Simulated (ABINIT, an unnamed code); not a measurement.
# A GW chain in ABINIT: B2O3 (Cmc2_1), part 3 of 3

How does a plane-wave GW calculation on B2O3 (Cmc2_1) run from the first input to the gap?

ABINIT 10.8.3; LDA and many-body steps on it, plane waves. Known limits of the many-body steps: not at the basis limit; coarse k mesh.

So far. Step 3 (Bands along the symmetry lines): The gap is 8.453 eV, +0.019 eV from the run before at this level. Step 4 (Empty states on the mesh, 3×3×2 mesh, 159 bands): On this mesh the gap is 8.480 eV. The earlier step found 8.434 eV, so this mesh misses an edge.

## (5) Screening, 3×3×2 mesh, 145 bands, screening to 176.9 eV

The RPA dielectric matrix is built and inverted for each q.

This step: RPA screening on LDA, plane waves, norm-conserving pseudopotentials.

run.abi reads:

```
acell 3*1.0 Angstrom
rprim 
  3.908652957500 -2.309224812200 0.000000000000
  3.908652957500 2.309224812200 0.000000000000
  0.000000000000 0.000000000000 4.133428500000
ntypat 2
znucl 5 8
natom 10
typat 1 1 1 1 2 2 2 2 2 2
xred 
  0.324448730000 0.005559930000 0.432205470000
  0.675551270000 0.994440070000 0.932205470000
  0.005559930000 0.324448730000 0.932205470000
  0.994440070000 0.675551270000 0.432205470000
  0.245118930000 0.754881070000 0.499814370000
  0.754881070000 0.245118930000 0.999814370000
  0.660523020000 0.921122190000 0.581586350000
  0.339476980000 0.078877810000 0.081586350000
  0.921122190000 0.660523020000 0.081586350000
  0.078877810000 0.339476980000 0.581586350000
pp_dirpath "pseudos"
pseudos "B.upf, O.upf"
ecut 36
ngkpt 3 3 2
nshiftk 1
shiftk 0 0 0
kptopt 1
chksymbreak 0
istwfk *1
occopt 1
irdwfk 1
optdriver 3
nband 145
ecuteps 6.5
inclvkb 2
awtr 1
symchi 1
indata_prefix "in"
outdata_prefix "out"
tmpdata_prefix "tmp"
```

Run with:

```
OMP_NUM_THREADS=1 mpirun -n 4 abinit run.abi > log
```

Numbers of over 12 decimals in the logs are rounded to 6 here.

The program printed:

```text
.Version 10.8.3 of ABINIT. v10.8.2 released Aug 2026.

 Symmetries : space group Cm c 2_1 (# 36); Bravais oC (1-face-center ortho.)
[... echo of the input left out ...]
== DATASET  1 ==================================================================
-   mpi_nproc: 4, omp_nthreads: 1 (-1 if OMP is not activated)

--- !DatasetInfo
iteration_state: {dtset: 1, }
dimensions: {natom: 10, nkpt: 8, mband: 145, nsppol: 1, nspinor: 1, nspden: 1, mpw: 5220, }
cutoff_energies: {ecut:  36.0, pawecutdg:  -1.0, }
electrons: {nelect:   4.80000000E+01, charge:   0.00000000E+00, occopt:   1.00000000E+00, tsmear:   1.00000000E-02, }

 SCREENING: Calculation of the susceptibility and dielectric matrices

 Based on a program developped by R.W. Godby, V. Olevano, G. Onida, and L. Reining.
 Incorporated in ABINIT by V. Olevano, G.-M. Rignanese, and M. Torrent.
.Using double precision arithmetic ; gwpc =  8

[... cell and pseudopotentials left out ...]
--------------------------------------------------------------------------------

 ==== K-mesh for the wavefunctions ====
 Number of points in the irreducible wedge :     8
[... list of points left out ...]
 Together with  4 symmetry operations and time-reversal symmetry
 yields    18 points in the full Brillouin Zone.

 ==== Q-mesh for the screening function ====
 Number of points in the irreducible wedge :     8
[... list of points left out ...]
 Together with  4 symmetry operations and time-reversal symmetry
 yields    18 points in the full Brillouin Zone.

 setmesh: FFT mesh size selected  =    36x   36x   30
          total number of points  =        38880

 vcoul_init : cutoff-mode = AUXILIARY_FUNCTION
 q-points for optical limit:   1
     1)      0.000010    0.000020    0.000030

- screening: taking advantage of time-reversal symmetry
- Maximum band index for partially occupied states nbvw = 24
- Remaining bands to be divided among processors   nbcw = 121
- Number of bands treated by each node ~30

 Number of electrons calculated from density =   48.0000; Expected =   48.0000
 average of density, n =  0.095326
 r_s =    1.3580
 omega_plasma =   29.7825 [eV]

 calculating chi0 at frequencies [eV] :
  1    0.000000E+00    0.000000E+00
  2    0.000000E+00    2.978249E+01

--------------------------------------------------------------------------------
  q-point number  1        q = ( 0.000000, 0.000000, 0.000000) [r.l.u.]
--------------------------------------------------------------------------------
[... chi0 elements left out ...]
 For q-point:  0.000010 0.000020 0.000030
  dielectric constant =   2.8951
  dielectric constant without local fields =   3.1056

  Average fulfillment of the sum rule on Im[epsilon] for q-point    1 :     63.39  [%]
[... wings left out ...]
  q-point number  2        q = ( 0.333333, 0.000000, 0.000000) [r.l.u.]
--------------------------------------------------------------------------------
[... chi0 elements left out ...]
  Average fulfillment of the sum rule on Im[epsilon] for q-point    2 :     71.58  [%]

 [... 6 further q-points ...]
```

Numbers from this step:

| Quantity | Value |
| --- | --- |
| ε∞ with local fields, on this mesh, along the program's q direction | 2.895 |
| the same without local fields | 3.106 |
| plasma frequency | 29.78 eV |
| plane waves in the screening matrix | 393 |

Local fields lower ε∞ by 7 %. On a Γ-centred mesh this coarse the value itself is usually too large, while a short band sum pulls it down.

## (6) Self-energy, 3×3×2 mesh, 145 bands, screening to 176.9 eV

The self-energy is evaluated for the states that the input lists, and the levels follow from it, in one-shot runs by the linearised quasiparticle equation.

This step: G0W0 on LDA, plane waves, norm-conserving pseudopotentials.

run.abi: that of step 5 with these lines changed.

```diff
@@ -31,8 +31,17 @@
 irdwfk 1
-optdriver 3
+optdriver 4
 nband 145
+gwcalctyp 0
+ecutsigx 36
+symsigma 1
+nkptgw 2
+kptgw 
+  0.0000000000 0.0000000000 0.5000000000
+  0.0000000000 0.0000000000 0.0000000000
+bdgw 
+  23 26
+  23 26
 ecuteps 6.5
-inclvkb 2
-awtr 1
-symchi 1
+irdscr 1
+ppmodel 1
 indata_prefix "in"
```

The program printed:

```text
.Version 10.8.3 of ABINIT. v10.8.2 released Aug 2026.

 Symmetries : space group Cm c 2_1 (# 36); Bravais oC (1-face-center ortho.)
[... echo of the input left out ...]
== DATASET  1 ==================================================================
-   mpi_nproc: 4, omp_nthreads: 1 (-1 if OMP is not activated)

--- !DatasetInfo
iteration_state: {dtset: 1, }
dimensions: {natom: 10, nkpt: 8, mband: 145, nsppol: 1, nspinor: 1, nspden: 1, mpw: 5220, }
cutoff_energies: {ecut:  36.0, pawecutdg:  -1.0, }
electrons: {nelect:   4.80000000E+01, charge:   0.00000000E+00, occopt:   1.00000000E+00, tsmear:   1.00000000E-02, }

 SIGMA: Calculation of the GW corrections

 Based on a program developped by R.W. Godby, V. Olevano, G. Onida, and L. Reining.
 Incorporated in ABINIT by V. Olevano, G.-M. Rignanese, and M. Torrent.
.Using double precision arithmetic ; gwpc =  8

[... cell and pseudopotentials left out ...]
--------------------------------------------------------------------------------

 ==== K-mesh for the wavefunctions ====
 Number of points in the irreducible wedge :     8
[... list of points left out ...]
 Together with  4 symmetry operations and time-reversal symmetry
 yields    18 points in the full Brillouin Zone.

 ==== Q-mesh for screening function ====
 Number of points in the irreducible wedge :     8
[... list of points left out ...]
 Together with  4 symmetry operations and time-reversal symmetry
 yields    18 points in the full Brillouin Zone.

 vcoul_init : cutoff-mode = AUXILIARY_FUNCTION
 q-points for optical limit:   1
     1)      0.000010    0.000020    0.000030
 setmesh: FFT mesh size selected  =    54x   54x   48
          total number of points  =       139968

 Number of electrons calculated from density =   48.0000; Expected =   48.0000
 average of density, n =  0.095326
 r_s =    1.3580
 omega_plasma =   29.7825 [eV]

 === KS Band Gaps ===
  >>>> For spin  1
   Minimum direct gap =   8.7260 [eV], located at k-point      :   0.0000  0.0000  0.0000
   Fundamental gap    =   8.4803 [eV], Top of valence bands at :   0.0000  0.0000  0.5000
                                       Bottom of conduction at :   0.0000  0.0000  0.0000
 SIGMA fundamental parameters:
 PLASMON POLE MODEL  1
 number of plane-waves for SigmaX                 5217
 number of plane-waves for SigmaC and W            393
 number of plane-waves for wavefunctions          5217
 number of bands                                   145
 number of independent spin polarizations            1
 number of spinorial components                      1
 number of k-points in IBZ                           8
 number of q-points in IBZ                           8
 number of symmetry operations                       4
 number of k-points in BZ                           18
 number of q-points in BZ                           18
 number of frequencies for dSigma/dE                 9
 frequency step for dSigma/dE [eV]                0.25
 number of omega for Sigma on real axis              0
 max omega for Sigma on real axis  [eV]           0.00
 zcut for avoiding poles [eV]                     0.10

 EPSILON^-1 parameters (SCR file):
 dimension of the eps^-1 matrix on file            393
 dimension of the eps^-1 matrix used               393
 number of plane-waves for wavefunctions          5217
 number of bands                                   145
 number of q-points in IBZ                           8
 number of frequencies                               2
 number of real frequencies                          1
 number of imag frequencies                          1

 matrix elements of self-energy operator (all in [eV])

 Perturbative Calculation

--- !SelfEnergy_ee
iteration_state: {dtset: 1, }
kpoint     : [   0.000,    0.000,    0.500, ]
spin       : 1
KS_gap     :    8.902
QP_gap     :   12.101
Delta_QP_KS:    3.199
data: !SigmaeeData |
     Band     E0 <VxcDFT>   SigX SigC(E0)      Z dSigC/dE  Sig(E)    E-E0       E
       23   2.829 -20.333 -26.297   4.501   0.824  -0.214 -21.539  -1.205   1.624
       24   2.829 -20.333 -26.297   4.501   0.824  -0.214 -21.539  -1.205   1.624
       25  11.732 -14.103  -7.502  -4.275   0.857  -0.166 -12.110   1.994  13.725
       26  11.732 -14.103  -7.502  -4.275   0.857  -0.166 -12.110   1.994  13.725

--- !SelfEnergy_ee
iteration_state: {dtset: 1, }
kpoint     : [   0.000,    0.000,    0.000, ]
spin       : 1
KS_gap     :    8.726
QP_gap     :   11.486
Delta_QP_KS:    2.760
data: !SigmaeeData |
     Band     E0 <VxcDFT>   SigX SigC(E0)      Z dSigC/dE  Sig(E)    E-E0       E
       23   2.556 -19.749 -25.747   4.453   0.825  -0.212 -21.024  -1.276   1.280
       24   2.584 -20.087 -25.786   4.260   0.825  -0.212 -21.275  -1.188   1.396
       25  11.310 -12.945  -7.364  -3.765   0.866  -0.155 -11.373   1.573  12.882
       26  11.836 -13.185  -6.755  -3.998   0.863  -0.159 -11.087   2.098  13.934

== END DATASET(S) ==============================================================
================================================================================

 -outvars: echo values of variables after computation  --------
           etotal      0.0000000000E+00
            nband         145
             nkpt           8
          spgroup          36
 [... the other variables as echoed above ...]

 Calculation completed.
```

This step gave:

| Item | Value |
| --- | --- |
| G0W0 gap on the points computed | 11.26 eV |
| starting gap on the mesh | 8.480 eV |
| k of the valence top | 0, 0, 0.5 |
| k of the conduction bottom | 0, 0, 0 |
| Z at the valence top | 0.824 |
| Z at the conduction bottom | 0.866 |
| least direct G0W0 gap on the computed points | 11.49 eV |

The gap on the mesh goes from 8.48 eV to 11.26 eV, a correction of +2.78 eV. The start differs from the 8.43 eV found before because the two sample other k points.

Limits: finite bands, cutoff and mesh; coarse k mesh. v1 is the top filled band, c1 the lowest empty one. The levels before and after the correction (eV, zero at the valence-band top of each column):

```
           conduction bottom  valence top
Kohn-Sham               8.48         0.00
     G0W0              11.26         0.00
```

```
                     level  energy (eV)
Kohn-Sham  (0 0 0.5) v2-v1        0.000
Kohn-Sham  (0 0 0.5) c1-c2        8.902
Kohn-Sham             Γ v2       -0.273
Kohn-Sham             Γ v1       -0.245
Kohn-Sham             Γ c1        8.480
Kohn-Sham             Γ c2        9.007
     G0W0  (0 0 0.5) v2-v1        0.000
     G0W0  (0 0 0.5) c1-c2       12.101
     G0W0             Γ v2       -0.344
     G0W0             Γ v1       -0.228
     G0W0             Γ c1       11.258
     G0W0             Γ c2       12.310
```

## (8) What came out

```yaml
lda_gap: 8.43 eV, indirect
g0w0_gap_on_the_mesh: 11.26 eV
g0w0_gap_over_the_zone_rigid_shift: 11.21 eV
gw_settings: 3×3×2 mesh, 145 bands, screening to 176.9 eV, Godby-Needs plasmon pole
known_limits: not at the basis limit; coarse k mesh
```

What this shows: G0W0 moves the gap on the mesh from 8.48 eV to 11.26 eV (+2.78 eV), with Z of 0.82 and 0.87 at the edges. The mesh misses the band edges by 0.05 eV in all; a rigid shift gives 11.21 eV for the zone. Local fields lower the RPA ε∞ on this mesh from 3.11 to 2.90; a Γ-centred mesh this coarse tends to raise both, most where the direct gap is narrow, while a short band sum lowers them. Only 2 of the mesh's irreducible points were corrected, so a valley elsewhere could overtake. Bands and cutoff are finite, so the gap is not at the basis limit. The miss can reach some tenths of an eV and take either sign; the mesh is an error of its own. In the G0W0 run levels were corrected at 2 k points alone, so a gap called «on the mesh» is the least over those, and an edge elsewhere would be missed. The 3×3×2 mesh is coarse for this cell, which bears on the long-range parts of exchange and screening.

[Paths, hosts, dates, memory and timing lines, banners, echoed tables and standing remarks are left out of the program output.]

[Logs are printed without paths, hosts, clocks, repeated set-up lines and the standing remarks that a program may print on its own settings, such as how far it seeks lower states.]

[Runs of the session that timed out or met a known fault of the program may be left out.]

[Hosts, paths, dates, database ids (printed as entryN), source tags and the programs' standing remarks are cut or masked in the printed files.]

[G0W0 gaps are taken among the corrected bands and points alone; a level outside them can change the order at an edge.]

[Where the unnamed code stands beside ABINIT at settings called matched, ABINIT's density can come from a denser mesh and the files from another edition; pairs whose starting gaps differed by over 0.03 eV were left out, so agreement reads better than it is.]
